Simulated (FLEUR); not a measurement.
# GaFe3: energy against a fixed spin moment, part 2 of 2

Aim: the energy of GaFe3 as a function of its total spin moment.

FLEUR MaX-R8.1; PBE; all-electron FLAPW, Dirac cores, scalar-relativistic bands.

So far, magnetization (μB): step 2 (the free run) 7.05.

**4. Moment fixed at 7.141 μB**

Two Fermi energies hold the total moment; the run starts from the free run's density.

inp.xml reads:

```
<?xml version="1.0" encoding="UTF-8" standalone="no"?>
<fleurInput fleurInputVersion="0.39">
   <comment>
      GaFe3
   </comment>
   <calculationSetup>
      <cutoffs Kmax="3.6" Gmax="10.8" GmaxXC="10.8" numbands="0"/>
      <scfLoop itmax="120" minDistance="0.00002" maxIterBroyd="15" imix="Anderson" alpha="0.05" precondParam="0.0" spinf="2.0" sdNocoIR="T"/>
      <coreElectrons ctail="T" frcor="F" kcrel="0" coretail_lmax="0"/>
      <xcFunctional name="pbe" relativisticCorrections="F"/>
      <magnetism jspins="2" fixed_moment="7.141"/>
      <soc l_soc="F" theta="0.0" phi="0.0" spav="F"/>
      <expertModes spex="0" secvar="F"/>
      <geometryOptimization l_f="F" forcealpha="1.0" forcemix="BFGS" epsdisp="0.00001" epsforce="0.00001"/>
      <ldaU l_linMix="F" mixParam="0.05" spinf="1.0"/>
   </calculationSetup>
   <cell>
      <bzIntegration valenceElectrons="61.0" mode="hist" fermiSmearingEnergy="0.00183747">
         <kPointListSelection listName="default-1"/>
         <xi:include xmlns:xi="http://www.w3.org/2001/XInclude" href="kpts.xml"> </xi:include>
      </bzIntegration>
      <xi:include xmlns:xi="http://www.w3.org/2001/XInclude" href="sym.xml"> </xi:include>
      <bulkLattice scale="1.0">
         <bravaisMatrix>
            <row-1>    6.9938763871446001     0.0000000000000000     0.0000000000000000</row-1>
            <row-2>    0.0000000000000000     6.9938763871446001     0.0000000000000000</row-2>
            <row-3>    0.0000000000000000     0.0000000000000000     6.9938763871446001</row-3>
         </bravaisMatrix>
      </bulkLattice>
   </cell>
   <atomSpecies>
      <species name="Gallium (Ga)" element="Ga" atomicNumber="31">
         <mtSphere radius="2.41" gridPoints="797" logIncrement="0.016"/>
         <atomicCutoffs lmax="10" lnonsphr="8"/>
         <electronConfig flipSpins="F">
            <coreConfig>(1s1/2) (2s1/2) (2p1/2) (2p3/2) (3s1/2) (3p1/2) (3p3/2)</coreConfig>
            <valenceConfig>(4s1/2) (3d3/2) (3d5/2) (4p1/2) (4p3/2)</valenceConfig>
            <stateOccupation state="(4p1/2)" spinUp="0.166667" spinDown="0.166667"/>
            <stateOccupation state="(4p3/2)" spinUp="0.333333" spinDown="0.333333"/>
         </electronConfig>
         <energyParameters s="4" p="4" d="3" f="4"/>
      </species>
      <species name="Iron (Fe) 2.800" element="Fe" atomicNumber="26">
         <mtSphere radius="2.41" gridPoints="797" logIncrement="0.015"/>
         <atomicCutoffs lmax="10" lnonsphr="8"/>
         <electronConfig flipSpins="F">
            <coreConfig>(1s1/2) (2s1/2) (2p1/2) (2p3/2)</coreConfig>
            <valenceConfig>(3s1/2) (3p1/2) (3p3/2) (4s1/2) (3d3/2) (3d5/2)</valenceConfig>
            <stateOccupation state="(3d3/2)" spinUp="1.4" spinDown="1.0"/>
            <stateOccupation state="(3d5/2)" spinUp="3.0" spinDown="0.6"/>
         </electronConfig>
         <energyParameters s="4" p="4" d="3" f="4"/>
         <lo type="SCLO" l="0" n="3" eDeriv="0"/>
         <lo type="SCLO" l="1" n="3" eDeriv="0"/>
      </species>
   </atomSpecies>
   <atomGroups>
      <atomGroup species="Gallium (Ga)">
         <relPos label="                   1">.0000000000 .0000000000 .0000000000</relPos>
         <force calculate="T" relaxXYZ="TTT"/>
      </atomGroup>
      <atomGroup species="Iron (Fe) 2.800">
         <relPos label="                   2">.0000000000 1.000/2.000 1.000/2.000</relPos>
         <relPos label="                   3">1.000/2.000 .0000000000 1.000/2.000</relPos>
         <relPos label="                   4">1.000/2.000 1.000/2.000 .0000000000</relPos>
         <force calculate="T" relaxXYZ="TTT"/>
      </atomGroup>
   </atomGroups>
   <output dos="F" band="F" slice="F">
      <bandDOS minEnergy="-.5*Htr" maxEnergy="0.5*Htr" sigma="0.015" storeEVData="T"/>
      <plotting iplot="0" polar="F">
         <plot TwoD="T" vec1="  1.0  0.0  0.0" vec2="  0.0  1.0  0.0" vec3="  0.0  0.0  1.0" zero="  0.0  0.0  0.0" file="plot"/>
      </plotting>
      <moessbauerParams electricFieldGradient="F" isomerShift="F" coreHyperfine="F" valenceHyperfine="F"/>
   </output>
</fleurInput>
```

Command:

```
> OMP_NUM_THREADS=1 mpirun -n 4 fleur_MPI > fleur.log
```

The log of the run:

```text
[banner, memory and clock lines left out]
Welcome to FLEUR        (www.flapw.de)
      MaX-Release 8.1          (www.max-centre.eu)

 ========== k-point set info ==========
 Selected k-point list: default-1
 k-point list type: mesh
 10 x 10 x 10
 Number of k points: 56

 [... set-up left out ...]
 Iteration:     1   Distance:       0.62439766 me/bohr^3
 Iteration:     2   Distance:       0.59680110 me/bohr^3
 Iteration:     3   Distance:       0.17641707 me/bohr^3
 Iteration:     4   Distance:       0.02542402 me/bohr^3
 Iteration:     5   Distance:       0.01340566 me/bohr^3
 Iteration:     6   Distance:       0.01171669 me/bohr^3
 Iteration:     7   Distance:       0.00477645 me/bohr^3
 Iteration:     8   Distance:       0.00099507 me/bohr^3
 Iteration:     9   Distance:       0.00061202 me/bohr^3
 Iteration:    10   Distance:       0.00042310 me/bohr^3
 Iteration:    11   Distance:       0.00008125 me/bohr^3
 Iteration:    12   Distance:       0.00001036 me/bohr^3

 ********************************************************************
 Run finished successfully
 Stop message:
   all done
 ********************************************************************

--- out.xml (last complete iteration) ---
<iteration numberForCurrentRun="   12" overallNumber="   34">
         [... left out ...]
         <bandgap value="0.0581267686" units="eV"/>
         <sumValenceSingleParticleEnergies value="-20.7731478817" units="Htr"/>
         <bandgap value="0.0032960020" units="eV"/>
         <sumValenceSingleParticleEnergies value="-41.8602113642" units="Htr"/>
         <FermiEnergy value="0.3322409618" units="Htr"/>
         <FixedTotalMoment fermiEnergyUp="0.3378697537" fermiEnergyDown="0.3322409618" units="Htr"/>
         [... left out ...]
         <magneticMomentsInMTSpheres units="muBohr">
            <globalMagMoment atomType="1" vec="0.00000   0.00000  -0.13706"/>
            <globalMagMoment atomType="2" vec="0.00000   0.00000   2.46851"/>
         </magneticMomentsInMTSpheres>
         [... left out ...]
         <totalEnergy value="    -5762.5487066826" units="Htr">
            <sumOfEigenvalues value="    -3319.9171628854">
               <coreElectrons value="-3278.0569515212"/>
               <valenceElectrons value="-41.8602113642"/>
            </sumOfEigenvalues>
         [... left out ...]
            <freeEnergy value="-5762.5492163112"/>
            <extrapolationTo0K value="-5762.5489614969"/>
         </totalEnergy>
         <densityConvergence units="me/bohr^3">
            <chargeDensity spin="1" distance="0.0000064339"/>
            <chargeDensity spin="2" distance="0.0000075611"/>
            <overallChargeDensity distance="0.0000094799"/>
            <spinDensity distance="0.0000103567"/>
         </densityConvergence>
      </iteration>
```

It took 30 s on 4 MPI ranks of Intel Xeon Platinum 8559C (Emerald Rapids), shared host; peak memory 0.28 GiB; 2 min of CPU time.

This step gave:

| Item | Value |
| --- | --- |
| magnetization | 7.141 μB |

Its energy lies +3.2 meV a cell from the free run's.

**5. Moment fixed at 5.951 μB**

inp.xml, as its differences from that of step 4:

```diff
@@ -10,3 +10,3 @@
       <xcFunctional name="pbe" relativisticCorrections="F"/>
-      <magnetism jspins="2" fixed_moment="7.141"/>
+      <magnetism jspins="2" fixed_moment="5.951"/>
       <soc l_soc="F" theta="0.0" phi="0.0" spav="F"/>
```

The log of the run:

```text
[banner, memory and clock lines left out]
Welcome to FLEUR        (www.flapw.de)
      MaX-Release 8.1          (www.max-centre.eu)

 ========== k-point set info ==========
 Selected k-point list: default-1
 k-point list type: mesh
 10 x 10 x 10
 Number of k points: 56

 [... set-up left out ...]
 Iteration:     1   Distance:       9.54447771 me/bohr^3
 Iteration:     2   Distance:       9.11747049 me/bohr^3
 Iteration:     3   Distance:       1.51293336 me/bohr^3
 Iteration:     4   Distance:       0.90882445 me/bohr^3
 Iteration:     5   Distance:       0.61510520 me/bohr^3
[...]
<sumOfEigenvalues value="    -3320.1116563051">
               <coreElectrons value="-3278.2029106850"/>
               <valenceElectrons value="-41.9087456202"/>
            </sumOfEigenvalues>
         [... left out ...]
            <freeEnergy value="-5762.5418943185"/>
            <extrapolationTo0K value="-5762.5412412516"/>
         </totalEnergy>
         <densityConvergence units="me/bohr^3">
            <chargeDensity spin="1" distance="0.0000067678"/>
            <chargeDensity spin="2" distance="0.0000122286"/>
            <overallChargeDensity distance="0.0000167393"/>
            <spinDensity distance="0.0000105109"/>
         </densityConvergence>
      </iteration>
```

Run time: 40 s. Hardware: 4 MPI ranks; peak memory 0.28 GiB; 2.6 min of CPU time.

Numbers from this step:

```
magnetization : 5.951 μB
```

Its energy lies +202.4 meV a cell from the free run's.

**6. Moment fixed at 8.331 μB**

inp.xml, as its differences from that of step 5:

```diff
@@ -10,3 +10,3 @@
       <xcFunctional name="pbe" relativisticCorrections="F"/>
-      <magnetism jspins="2" fixed_moment="5.951"/>
+      <magnetism jspins="2" fixed_moment="8.331"/>
       <soc l_soc="F" theta="0.0" phi="0.0" spav="F"/>
```

The log of the run:

```text
[banner, memory and clock lines left out]
Welcome to FLEUR        (www.flapw.de)
      MaX-Release 8.1          (www.max-centre.eu)

 ========== k-point set info ==========
 Selected k-point list: default-1
 k-point list type: mesh
 10 x 10 x 10
 Number of k points: 56

 [... set-up left out ...]
 Iteration:     1   Distance:       9.40908327 me/bohr^3
 Iteration:     2   Distance:       8.97557708 me/bohr^3
 Iteration:     3   Distance:       1.14020814 me/bohr^3
 Iteration:     4   Distance:       0.32303902 me/bohr^3
 Iteration:     5   Distance:       0.27160433 me/bohr^3
[...]
<sumOfEigenvalues value="    -3319.7717267629">
               <coreElectrons value="-3277.9243270923"/>
               <valenceElectrons value="-41.8473996706"/>
            </sumOfEigenvalues>
         [... left out ...]
            <freeEnergy value="-5762.5341237245"/>
            <extrapolationTo0K value="-5762.5335879867"/>
         </totalEnergy>
         <densityConvergence units="me/bohr^3">
            <chargeDensity spin="1" distance="0.0000046738"/>
            <chargeDensity spin="2" distance="0.0000085159"/>
            <overallChargeDensity distance="0.0000075569"/>
            <spinDensity distance="0.0000114727"/>
         </densityConvergence>
      </iteration>
```

Elapsed: 28 s, on 4 MPI ranks; peak memory 0.27 GiB.

Read from the output:

- magnetization: 8.331 μB

Its energy lies +413.8 meV a cell from the free run's.

**7. Moment fixed at 1.19 μB**

inp.xml, as its differences from that of step 6:

```diff
@@ -10,3 +10,3 @@
       <xcFunctional name="pbe" relativisticCorrections="F"/>
-      <magnetism jspins="2" fixed_moment="8.331"/>
+      <magnetism jspins="2" fixed_moment="1.19"/>
       <soc l_soc="F" theta="0.0" phi="0.0" spav="F"/>
```

The log of the run:

```text
[banner, memory and clock lines left out]
Welcome to FLEUR        (www.flapw.de)
      MaX-Release 8.1          (www.max-centre.eu)

 ========== k-point set info ==========
 Selected k-point list: default-1
 k-point list type: mesh
 10 x 10 x 10
 Number of k points: 56

 [... set-up left out ...]
 Iteration:     1   Distance:      51.62327606 me/bohr^3
 Iteration:     2   Distance:      49.38591612 me/bohr^3
 Iteration:     3   Distance:       9.88071108 me/bohr^3
 Iteration:     4   Distance:       6.53943430 me/bohr^3
 Iteration:     5   Distance:       2.67876472 me/bohr^3
[...]
<sumOfEigenvalues value="    -3320.3291478993">
               <coreElectrons value="-3278.4441316674"/>
               <valenceElectrons value="-41.8850162319"/>
            </sumOfEigenvalues>
         [... left out ...]
            <freeEnergy value="-5762.4880892577"/>
            <extrapolationTo0K value="-5762.4864517871"/>
         </totalEnergy>
         <densityConvergence units="me/bohr^3">
            <chargeDensity spin="1" distance="0.0124900549"/>
            <chargeDensity spin="2" distance="0.0081773446"/>
            <overallChargeDensity distance="0.0090847285"/>
            <spinDensity distance="0.0190580320"/>
         </densityConvergence>
      </iteration>
```

It took 3.6 min on 4 MPI ranks; peak memory 0.29 GiB.

The run stopped without converging, so none of its numbers is a property of the system.

After 120 cycles the density distance stands at 0.019 me/bohr³, above the threshold of 2e-05.

**8. The curve**

The other moments were run in the same way.

The energy over the lowest by total spin moment:

```csv
total spin moment (μB a cell),energy over the lowest (meV a cell)
0.00,1788
2.38,1345
3.57,952
4.76,553
5.95,202
7.05,0
7.14,3.15
8.33,414
9.52,1283
```

Table of moment, largest sphere moment by total spin moment:

```csv
total spin moment (μB a cell),"moment, largest sphere moment (μB)"
0.00,0
2.38,0.859
3.57,1.27
4.76,1.67
5.95,2.08
7.05,2.44
7.14,2.47
8.33,2.80
9.52,3.11
```

**9. Results**

| Property | Result |
| --- | --- |
| moment of the free run | 7.05 μB a cell |
| moment of the lowest point | 7.05 μB a cell |
| energy of the spinless run | 1788 meV a cell over the lowest |

The lowest point lies 1788 meV a cell under the spinless run, in free energy at a smearing of 0.05 eV. The point at zero is the spinless run. Opposed orders, which also have no total moment, were not run. The runs at 1.19 μB failed or missed their target, so the curve is unknown there.

[Logs and program files are shortened in this print: banners, set-up blocks, solver, clock and traceback lines can be left out without a mark of their own.]

[Logs are printed without paths, hosts, clocks, repeated set-up lines and the standing remarks that a program may print on its own settings, such as how far it seeks lower states.]

[Hosts, paths, dates, database ids (printed as entryN), source tags and the programs' standing remarks are cut or masked in the printed files.]

[Where a cell is said to come from a database of computed structures, the database is the Materials Project.]
